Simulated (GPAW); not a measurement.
Computed results, one entry a study.

**Bands by layer and vacuum level of trilayer MgCl2**

The cell holds 9 atoms: 6 Cl and 3 Mg. Cell: a = 3.933 Å, b = 3.933 Å, c = 28.991 Å, α = 90.0°, β = 90.0°, γ = 90.0°. It derives from MgCl2. How the cell was made: sheets cut from a layered crystal; 3 sheets.; then relaxed. Regions: L1, 1 atom (1 Cl); L2, 1 atom (1 Mg); L3, 1 atom (1 Cl); mid, 1 atom (1 Mg); rest, 5 atoms (4 Cl and 1 Mg). Vacuum lies along c.

| Quantity | Value |
| --- | --- |
| method | DFT, PBEsol, PAW datasets of GPAW, plane waves, scalar-relativistic |
| program | GPAW 26.7.0 |
| settings of one run | cutoff 420 eV, 8×8×1 k-mesh, Fermi-Dirac occupations, smearing width 0.02 eV, gpaw pw, DOS method Gaussian, spectral half width 0.05 eV, supercell matrix ([1, 0, 0], [0, 1, 0], [0, 0, 1]), primitive lattice ([3.933483, 0.0, 0.0], [0.0, 3.933483, 0.0], [0.0, 0.0, 28.990613]) Å, weights of the smooth orbitals' Fourier coefficients, renormalised |
| cost | 2 runs, 2.8 min in all on 4 MPI ranks of AMD EPYC 9R45, shared host (the runs of this entry) |
| notes | The affinity uses the Kohn–Sham gap, which is too small, so the true affinity is lower and the true ionisation potential usually higher. |
| ionisation potential | 8.05 eV |
| electron affinity (Kohn–Sham) | 3.08 eV |

The valence top of trilayer MgCl2 lies 8.05 eV below the vacuum and the lowest empty level 3.08 eV. The gap on the path is indirect, from X to Γ.

[Hosts, paths, dates, database ids (printed as entryN), source tags and the programs' standing remarks are cut or masked in the printed files.]

[Maps of the electrostatic potential energy from the unnamed code leave out the sawtooth potential of an applied field or a dipole correction, so their vacuum need not be flat; work functions include it.]
